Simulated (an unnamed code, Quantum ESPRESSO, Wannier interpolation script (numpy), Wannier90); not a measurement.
# Do two codes agree on the Hall response of FePt?, part 2 of 2

Aim: run one cell of FePt through two programs and see how far the Hall conductivities agree.

unnamed code, and Quantum ESPRESSO with Wannier90; PBE, plane waves, spinors with spin–orbit coupling; Wannier interpolation.

So far. Step 4 (Sums over the zone): On the meshes from coarse to fine the spin Hall component z:xy at 300 K reads 356, 351 and 349 (hbar/e) S/cm. The last step changes it by under 1 %, so at the Fermi energy the sum has settled for this model. Step 5 (The state with spin–orbit coupling, Quantum ESPRESSO): The run ends ferromagnetic, in the typed pattern.

### Step 6. Non-self-consistent run

Level of this step: PBE plane-wave DFT on spinors with spin-orbit coupling, PseudoDojo norm-conserving fully relativistic potentials (Quantum ESPRESSO).

This interface needs every point of a uniform mesh, without symmetry, and many empty states for the outer window.

Contents of nscf.in:

```
&control
  calculation = 'nscf', prefix = 'w', outdir = './tmp', pseudo_dir = './pseudo', verbosity = 'low'
/
&system
  ibrav = 0, nat = 2, ntyp = 2
  ecutwfc = 77
  occupations = 'smearing', smearing = 'fd', degauss = 0.003675
  nbnd = 90
  noncolin = .true., lspinorb = .true.
  starting_magnetization(1) = 0.262, angle1(1) = 0.0000, angle2(1) = 0.0000
  nosym = .true., noinv = .true.
/
&electrons
  conv_thr = 1e-09, mixing_beta = 0.4, mixing_mode = 'plain', electron_maxstep = 100, diago_full_acc = .true.
/
CELL_PARAMETERS angstrom
 2.72350000 0.00000000 0.00000000
 0.00000000 2.72350000 0.00000000
 0.00000000 0.00000000 3.72000000
ATOMIC_SPECIES
 Fe 1.0 Fe.upf
 Pt 1.0 Pt.upf
ATOMIC_POSITIONS crystal
 Fe 0.00000000 0.00000000 0.00000000
 Pt 0.50000000 0.50000000 0.50000000
K_POINTS crystal
100
 0.0000000000 0.0000000000 0.0000000000 0.01000000
 0.0000000000 0.0000000000 0.2500000000 0.01000000
 0.0000000000 0.0000000000 0.5000000000 0.01000000
 ... (the rest of the uniform mesh)
```

Command:

```bash
$ OMP_NUM_THREADS=1 mpirun -n 16 pw.x -nk 8 -in nscf.in > nscf.out
```

Log:

```text
[excerpt: banner, timings and solver notes left out]
[banner, memory and clock lines left out]
     bravais-lattice index     =            0
     lattice parameter (alat)  =       5.1467  a.u.
     unit-cell volume          =     186.2063 (a.u.)^3
     number of atoms/cell      =            2
     number of atomic types    =            2
     number of electrons       =        34.00
     number of Kohn-Sham states=           90
     kinetic-energy cutoff     =      77.0000  Ry
     charge density cutoff     =     308.0000  Ry
[...]
new r_m :   0.4055 (alat units)  2.0870 (a.u.) for type    2
     The potential is recalculated from file :
     ./tmp/w.save/charge-density
     Starting wfcs are   40 randomized atomic wfcs +   50 random wfcs
     Band Structure Calculation
     End of band structure calculation
     Number of k-points >= 100: set verbosity='high' to print the bands.
     the Fermi energy is    20.7068 ev
     (compare with:    20.6895 eV, computed in scf)
     XML data file, pseudopotentials, collected wavefunctions
```

### Step 7. The interface to Wannier90

Overlaps between neighbouring points give spreads and the position operator; the spin matrices serve the spin current.

Contents of pw2wan.in:

```
&inputpp
  outdir = './tmp', prefix = 'w', seedname = 'w'
  write_mmn = .true., write_amn = .true., write_spn = .true., spn_formatted = .true.
/
```

Command:

```bash
$ OMP_NUM_THREADS=1 mpirun -n 16 pw2wannier90.x -in pw2wan.in > pw2wannier90.out
```

Log:

```text
[excerpt: banner, timings and solver notes left out]
[banner, memory and clock lines left out]
     Reading nscf_save data
     ./tmp/w.save/
     IMPORTANT: XC functional enforced from input :
     Exchange-correlation= PBE
                           (   1   4   3   4   0   0   0)
     Any further DFT definition will be discarded
     Please, verify this is what you really want
     Reading collected, re-writing distributed wavefunctions
      Spin CASE ( non-collinear )
  Wannier mode is: standalone
  -----------------
  *** Reading nnkp
  -----------------
[...]
0.000000    0.000000    0.000000  1  1  1    1.000000
[... cut ...]
  *** Compute  A projections
  Number of local k points =      100
  AMN calculated
  ---------------
  *** Compute  M
  ---------------
  Number of local k points =      100
  MMN calculated
  ------------------
  *** Compute  Spin
  ------------------
  Number of local k points =      100
  SPIN calculated
  *** Orbital terms are not computed
  *** SHC terms are not computed
  ----------------
  *** Write bands
  ----------------
  *** Plot info is not printed
  *** Parity info is not printed
  ------------
  *** Stop pp
  ------------
     Internal routines:
     Internal routines:
```

### Step 8. Wannier90

Wannier90 first disentangles the subspace, then fixes the gauge.

Contents of w.win:

```
num_wann = 36
num_bands = 74
exclude_bands = 1-16
dis_win_max = 65.37
dis_froz_max = 23.69
dis_num_iter = 200
dis_conv_tol = 1e-7
dis_mix_ratio = 0.8
num_iter = 200
conv_tol = 1e-6
conv_window = 4
num_print_cycles = 50
guiding_centres = true
spinors = true
spn_formatted = true
write_u_matrices = true
begin projections
f=0.000000,0.000000,0.000000:s;p;d
f=0.500000,0.500000,0.500000:s;p;d
end projections
begin unit_cell_cart
ang
 2.72350000 0.00000000 0.00000000
 0.00000000 2.72350000 0.00000000
 0.00000000 0.00000000 3.72000000
end unit_cell_cart
begin atoms_frac
Fe 0.00000000 0.00000000 0.00000000
Pt 0.50000000 0.50000000 0.50000000
end atoms_frac
mp_grid = 5 5 4
begin kpoints
 0.0000000000 0.0000000000 0.0000000000
 0.0000000000 0.0000000000 0.2500000000
 0.0000000000 0.0000000000 0.5000000000
 ... (the rest of the uniform mesh)
end kpoints
```

Command:

```bash
$ OMP_NUM_THREADS=1 mpirun -n 16 wannier90.x w > wannier90.out
```

Log:

```text
[excerpt: banners, tables of k-points and intermediate centres left out]
                                    SYSTEM
                                    ------
                              Lattice Vectors (Ang)
                    a_1     2.723500   0.000000   0.000000
                    a_2     0.000000   2.723500   0.000000
                    a_3     0.000000   0.000000   3.720000
                   Unit Cell Volume:      27.59292  (Ang^3)
                        Reciprocal-Space Vectors (Ang^-1)
                    b_1     2.307026   0.000000   0.000000
[...]
 All done: wannier90 exiting
```

Numbers from this step:

```yaml
gauge_invariant_spread: 24.16 Å²
diagonal_spread: 0.007108 Å²
off_diagonal_spread: 6.503 Å²
total_spread: 30.67 Å²
```

Interpolated by postw90 (geninterp) along a path through the zone, the model misses the run's bands near the Fermi energy by 15 meV r.m.s. (131 meV at most).

### Step 9. Sums over the zone

The same sums are made on Wannier90's model.

A script takes Wannier90's subspace and gauge as they are, with no iterations of its own, and reads the exact spin matrices. Pairs of states closer than 0.02 eV are damped in the spin and orbital sums (the key broadening serves the optics alone). Meshes are rounded to multiples of the Wannier mesh, and the results are averaged over the point group, which imposes its zeros and equalities. Vectors are given as (σ_yz, σ_zx, σ_xy). The axis is that of the majority spin, which the programs print as a positive magnetization (up less down electrons); the magnetic moment of electrons points against their spin, so papers that count along it give the other sign.

Contents of berry.in:

```
seed = w
model = wannier90
reduce_mesh = true
fermi_energy = 20.68950
temperature = 300
threads = 16
electrons = 18
moments = 0.000 -0.000 3.030  -0.000 -0.000 0.396
meshes = 35 35 28  75 75 60  110 110 88
outer_window = 10.87 65.37
frozen_window = 10.87 23.69
broadening = 0.1
plane = -0.5 -0.5 -0.0  1 0 0  0 1 0
plane_points = 61
node_window = 0.2
node_mesh = 14
```

Command:

```bash
$ python berry.py berry.in
```

Log:

```text
Wannier interpolation of Berry-phase quantities

 bands 74, functions 36, k-points 100 (5 5 4), neighbours 6
 states in the outer window: 66 to 72; frozen: 20 to 24
 subspace: Omega_I = 24.1570 A^2 [...]; least singular value of the projections 1.56e-01; [...]; share on the trial orbitals 0.9885
 total spread 30.6667 A^2
   n      centre (A)                     spread (A^2)
   1   -0.6103    0.1646   -0.0008     0.9096
   2   -0.6509   -0.0622   -0.0026     0.8896
   3    0.0146   -0.0095   -0.5698     0.8803
   4    0.0086   -0.0232   -0.6060     0.9142
   5    0.1439   -0.6160    0.0138     0.8798
   6    0.5633   -0.2940    0.0169     0.9067
[...]
sums are averaged over 16 operations of the point group (8 with time reversal)
 Fermi level of the model for 18 electrons at 300 K: 20.7506 eV (+61 meV from the typed one)
 model ready after 6 s

 anomalous Hall conductivity at the Fermi level (S/cm)
   mesh            T = 0: yz          zx          xy    |  T: yz          zx          xy       seconds   points summed
   35   35   28          0.0         0.0      -890.0  |         0.0         0.0      -839.5       6.3     34300
   75   75   60          0.0         0.0      -838.8  |         0.0         0.0      -840.5       5.6     28800
  110  110   88          0.0         0.0      -850.3  |         0.0         0.0      -838.1      16.8     93600
 mesh 35 35 28: spin Hall z:xy x:yz y:zx     342.5     871.3     297.7; orbital    1393.1     919.4     980.2; Nernst   0.000   0.000  -0.605
 mesh 75 75 60: spin Hall z:xy x:yz y:zx     334.8     924.8     292.4; orbital    1371.9     942.8     986.8; Nernst   0.000   0.000  -0.360
 mesh 110 110 88: spin Hall z:xy x:yz y:zx     330.3     937.2     290.7; orbital    1372.1     957.8     989.2; Nernst   0.000   0.000  -0.530
 largest part removed by the averaging on the shifted mesh 35 35 28 (noise of model and mesh): ahc 3, shc 93, ohc 54

 at the Fermi level, T = 300 K: states below 18.000, density of states 1.334 /eV a cell
 anomalous Nernst conductivity yz zx xy (A/(m K)):     0.000     0.000    -0.530
 plasma energies xx yy zz (eV):    6.411    6.411    5.545
 spin moment of the model (muB):    0.000    0.000    3.336
 orbital moment about the atoms (muB):   0.0000   0.0000   0.1469
 spin Hall conductivity ((hbar/e) S/cm); rows current, columns field
   x         0.0        0.0        0.0
             0.0        0.0      937.2
             0.0     -290.7        0.0
   y         0.0        0.0     -937.2
             0.0        0.0        0.0
           290.7        0.0        0.0
   z         0.0      330.3        0.0
          -330.3        0.0        0.0
             0.0        0.0        0.0
 orbital (atom-centred) Hall conductivity ((hbar/e) S/cm); rows current, columns field
   x         0.0        0.0        0.0
             0.0        0.0      957.8
             0.0     -989.2        0.0
   y         0.0        0.0     -957.8
             0.0        0.0        0.0
           989.2        0.0        0.0
   z         0.0     1372.1        0.0
         -1372.1        0.0        0.0
             0.0        0.0        0.0
[...]
curvature map on 61 x 61 points: largest |Omega| x y z (A^2)        0.6        0.7       20.3

 touching points of neighbouring bands within 0.2 eV: 7 found (3 s; the search isn't exhaustive)
    k (fractional)              lower band  E-EF (eV)  Chern number
  -0.2389  -0.2396  -0.1493       18       0.066 line or unresolved
  -0.2523   0.2513  -0.1295       18       0.140 line or unresolved
  -0.2436   0.2467   0.1431       18       0.097 line or unresolved
  -0.2421  -0.2407   0.1486       18       0.073 line or unresolved
   0.3699  -0.4134   0.0000       16      -0.186 line or unresolved
  -0.4289   0.3882   0.0000       16       0.186 line or unresolved
   0.0000   0.0002  -0.2021       19       0.112       +1

 done after 42 s
```

It took 43 s on 16 threads; peak memory 0.51 GiB; 7.9 min of CPU time.

Counting electrons on the dense mesh moves the Fermi energy by +61 meV from the typed one; the mesh and smearing of the self-consistent run and the miss of the model all enter. All sums of the script use the moved value.

The model follows the run's bands within 1.5 eV of the Fermi energy to 15 meV r.m.s. and 131 meV at worst, inside the 50 and 400 meV that were set as limits.

On the meshes from coarse to fine the Hall conductivity along the spin axis at 300 K reads -839, -841 and -838 S/cm. The last step changes it by under 1 %, so at the Fermi energy the sum has settled for this model.

On the meshes from coarse to fine the spin Hall component z:xy at 300 K reads 342, 335 and 330 (hbar/e) S/cm. The last step changes it by about 1 %, so at the Fermi energy the sum has settled for this model.

### Step 10. Side by side

Potentials: norm-conserving in the unnamed code, norm-conserving in Quantum ESPRESSO (the same PseudoDojo files). Cutoffs 980 and 1047.6 eV, self-consistent meshes 8×8×6 and 8×8×6, smearing 0.05 and 0.05 eV.

```
                                              quantity  unnamed  Quantum ESPRESSO
          Hall conductivity along the spin axis (S/cm)     -827              -838
                spin Hall conductivity ((hbar/e) S/cm)      349               330
miss along the path near the Fermi energy, r.m.s. (eV)  0.01888            0.0146
```

The runs together. The anomalous Hall conductivity by shift of the Fermi energy, zero at the neutral filling:

```
shift of the Fermi energy (eV)  unnamed (S/cm)  Quantum ESPRESSO (S/cm)
                         -1.50          -1253                    -1232
                         -1.40          -1371                    -1359
                         -1.30          -1486                    -1601
                         -1.20          -1386                    -1409
                         -1.10          -1339                    -1392
                         -1.00          -1646                    -1671
                         -0.90          -1606                    -1565
                         -0.80          -2026                    -2023
                         -0.65          -2006                    -2058
                         -0.55          -1947                    -1921
                         -0.45          -1408                    -1384
                         -0.35          -1191                    -1130
                         -0.25          -1122                    -1074
                         -0.15           -992                     -989
                         -0.05           -872                     -877
                          0.00           -827                     -838
                          0.05           -781                     -804
                          0.15           -713                     -729
                          0.25           -631                     -635
                          0.35           -519                     -505
                          0.45           -131                     -113
                          0.55            259                      263
                          0.65          -43.6                    -82.7
                          0.80          -64.1                    -69.3
                          0.90           -322                     -208
                          1.00            250                      205
                          1.10            870                      786
                          1.20           1165                     1115
                          1.30           1144                     1120
                          1.40           1066                     1044
                          1.50            822                      781
```

### Step 11. Size in conductance quanta

The volume an atom is 13.80 Å³, and its cube root, d = 2.40 Å, serves as a length scale. One conductance quantum over that length gives (e²/h)/d = 3.874×10⁻⁵ S / 2.40×10⁻⁸ cm = 1614 S/cm. The computed -838 S/cm is -0.52 of that. For a sample with a resistivity of 50 μΩ cm (σ = 2×10⁴ S/cm, a value assumed for the example) the Hall angle would be -838/20000 = -4.2 %.

### Step 12. Results

```
Hall conductivity along the spin axis, unnamed          : -827 S/cm
Hall conductivity along the spin axis, Quantum ESPRESSO : -838 S/cm
spin Hall conductivity, unnamed                         : 349 (hbar/e) S/cm
spin Hall conductivity, Quantum ESPRESSO                : 330 (hbar/e) S/cm
```

**Reading.** The Hall conductivities, -827 and -838, differ by 1.3 % of the larger. The spin Hall conductivities, 349 and 330, differ by 5.4 % of the larger. A shift of the Fermi energy by ±0.1 eV moves the largest component of the unnamed-code model between -929 and -742 S/cm. Leaving out the off-diagonal position elements (the tight-binding limit) moves the Hall vector by 1.2 %. Over the scan the two curves (xy) lie furthest apart at a shift of -1.25 eV (-1427 against -1557), which is 6.0 % of the larger curve's peak. Both models are summed by one script on like meshes, so this tests the states and the Wannier functions, not the sum. The spin operators differ too: projected for the unnamed code, exact for Quantum ESPRESSO. postw90, at 0 K, on coarse meshes and at the typed Fermi energy (-61 meV from the one used above), gives a Hall vector of (5, 2, -892) S/cm on 45×45×36 and a spin Hall component z:xy of 295 on 45×45×36; sums at 0 K on such meshes scatter, so these are rough checks. The self-consistent runs give net moments of 3.36 and 3.36 μB a cell. In the results only the spin Hall component with the spin along the moments is given; where spin–orbit splittings are small, it also hangs on the damping of close pairs (0.02 eV here). Only the intrinsic part is computed; wherever there are carriers, scattering adds side-jump and skew parts of either sign. The typed magnetic state was kept.

Computed beside measured (sizes):

```
             run  computed (S/cm)  measured  ratio
         unnamed              827      1267   0.65
Quantum ESPRESSO              838      1267   0.66
```

**Verdict.** The last run gives 0.66 of the measured value, the right size but not more. The cited paper computes 818 S/cm itself, close to the value here, so the miss is not peculiar to this run. The measured part still holds the side jump, and samples differ; the intrinsic part is sensitive to where the functional puts states near the Fermi energy.

[Logs and program files are shortened in this print: banners, set-up blocks, solver, clock and traceback lines can be left out without a mark of their own.]

[Logs are printed without paths, hosts, clocks, repeated set-up lines and the standing remarks that a program may print on its own settings, such as how far it seeks lower states.]

[Hosts, paths, dates, database ids (printed as entryN), source tags and the programs' standing remarks are cut or masked in the printed files.]

[Where a cell is said to come from a database of computed structures, the database is the Materials Project.]

[Lattice constants of own cells that a recipe calls measured were typed without a cited source.]

[This study's Quantum ESPRESSO runs used version 7.5.]
